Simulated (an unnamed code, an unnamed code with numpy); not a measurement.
# Carriers in SnO2, part 3 of 3

Aim: where do the bands of SnO2 have their extrema, how heavy are electrons and holes, and what Seebeck coefficient follows?

unnamed code; DFT PBEsol, scalar-relativistic, plane waves, PAW; PAW set soft_1.

So far. Step 6 (Band mesh and path): On this path the gap is indirect, 2.62 eV, with the valence top between K and Γ and the conduction bottom at Γ. The least direct gap is 3.19 eV. Step 9 (Curvature at the band edges): The refined gap is 2.623 eV, 7 meV under the value on the ground-state mesh, which misses an extremum.

### Step 10. Boltzmann transport at constant relaxation time (continued)

Mean of the diagonal. Seebeck coefficient against p-type doping:

```
p-type doping (cm^-3)  300 K (μV/K)  600 K (μV/K)  900 K (μV/K)
               1.0e17          1038          1085          1110
               1.0e18           839           887           912
               3.0e18           745           792           817
               1.0e19           641           688           713
               3.0e19           546           594           618
               1.0e20           443           490           515
               3.0e20           349           395           420
               1.0e21           247           291           316
```

The density of states has structure finer than the step of the table below, so its rows give means over 0.2 eV, whole bins alone (the curve runs from -1.5 to 4.12 eV). Peaks (eV: height): -1.30: 13.3, -0.40: 21.2, -0.12: 20.9.

Table of density of states by energy, zero at the valence-band maximum; means over each step:

```
energy (eV)  density of states (states/eV/cell)
       -1.4                                6.87
       -1.2                                5.20
       -1.0                                2.17
       -0.8                               0.794
       -0.6                                8.88
       -0.4                                11.7
       -0.2                                11.5
        0.0                                7.36
        0.2                                   0
        0.4                                   0
        0.6                                   0
        0.8                                   0
        1.0                                   0
        1.2                                   0
        1.4                                   0
        1.6                                   0
        1.8                                   0
        2.0                                   0
        2.2                                   0
        2.4                                   0
        2.6                              0.0226
        2.8                               0.157
        3.0                               0.289
        3.2                               0.319
        3.4                               0.347
        3.6                               0.386
        3.8                               0.421
        4.0                               0.466
```

Settings: bands on 18×18×4 points, 759 star functions (5 a point), sums on 120×120×24; no shift of the gap.

The thermal density-of-states mass of electrons, 0.58 mₑ, agrees with 0.53 mₑ from the curvature and the valley count.

### Step 11. Outcome

| Property | Result |
| --- | --- |
| gap | 2.623 eV, indirect |
| valence-band maximum | Γ–K at 0.72 |
| conduction-band minimum | Γ |
| electron masses (mₑ) | 0.335, 0.335, 1.35 |
| hole masses (mₑ) | 2.96, 4.88, 7.18 |
| hole valleys | 6 |
| Seebeck coefficient at 300 K, n-type 1e19 cm⁻³ (x, y, z) | -221, -221, -222 µV/K |
| Seebeck coefficient at 300 K, p-type 1e19 cm⁻³ (x, y, z) | 647, 647, 628 µV/K |

**Reading.** SnO2 has an indirect gap of 2.62 eV at this level, from Γ–K at 0.72 to Γ, with conductivity masses of 0.45 mₑ (from the curvature) for electrons and 4.4 mₑ for holes. The conduction valley is strongly anisotropic: its heaviest mass is 4.0 times its lightest. At 1e20 cm⁻³ and 300 K the power factor over τ is larger for holes, by a factor of 2.4; equal relaxation times are assumed, which favours heavy bands. Between 1e17 and 1e18 cm⁻³ the Seebeck coefficient of holes falls by 198 µV/K, the (k/e) ln 10 = 198 µV/K a decade of a non-degenerate gas. At 300 K and 1e18 cm⁻³ the holes give a Lorenz number of 1.13e-8 V²/K², against 1.86e-8 for one parabolic band: bands that are flat along one direction or narrow against kT pull it down (1.49e-8 in two dimensions). Holes this heavy tend to trap themselves as small polarons, for which band transport fails. Semilocal functionals usually give gaps that are too small, and light masses that are too light along with them. Spin–orbit coupling is left out, which can shift and split bands of the heavier elements. The PAW files were made for PBE, whichever functional acts on the valence electrons.

Wall times in the study that this comes from, which may hold more runs than are used here (unnamed code, SnO2, 6 atoms, cutoff 600 eV), all on 4 threads of Arm Neoverse V1, shared host:

| run | level | k-mesh | dense mesh | runs | wall time |
| --- | --- | --- | --- | --- | --- |
| SCF | PBEsol | 6×6×2 | – | 1 | 1.4 s |
| cell relaxation | PBEsol | 9×9×2 | – | 3 | 5.6 to 26 s each |
| SCF, dense-mesh levels and bands, from a saved state | PBEsol | 9×9×2 | 18×18×4 | 1 | 12 s |
| SCF and states at listed k-points, from a saved state | PBEsol | 9×9×2 | – | 3 | 3.2 to 11 s each |
| relaxation of atoms and states at listed k-points | PBEsol | 6×6×2 | – | 6 | 4.6 to 9.2 s each |
| DFPT phonons | PBEsol | 9×9×2 | – | 1 | 1.8 min |
| SCF | r2SCAN | 9×9×2 | – | 1 | 4.9 s |
| SCF, dense-mesh levels and bands, from a saved state | r2SCAN | 9×9×2 | 18×18×4 | 1 | 17 s |
| SCF and states at listed k-points, from a saved state | r2SCAN | 9×9×2 | – | 3 | 5 to 16 s each |

Each time is that of one step. Some steps read the files of earlier runs, which need not all be listed here.

[Launcher and loader lines and one remark on files are left out of these logs.]

[Logs are printed without paths, hosts, clocks, repeated set-up lines and the standing remarks that a program may print on its own settings, such as how far it seeks lower states.]

[Hosts, paths, dates, database ids (printed as entryN), source tags and the programs' standing remarks are cut or masked in the printed files.]
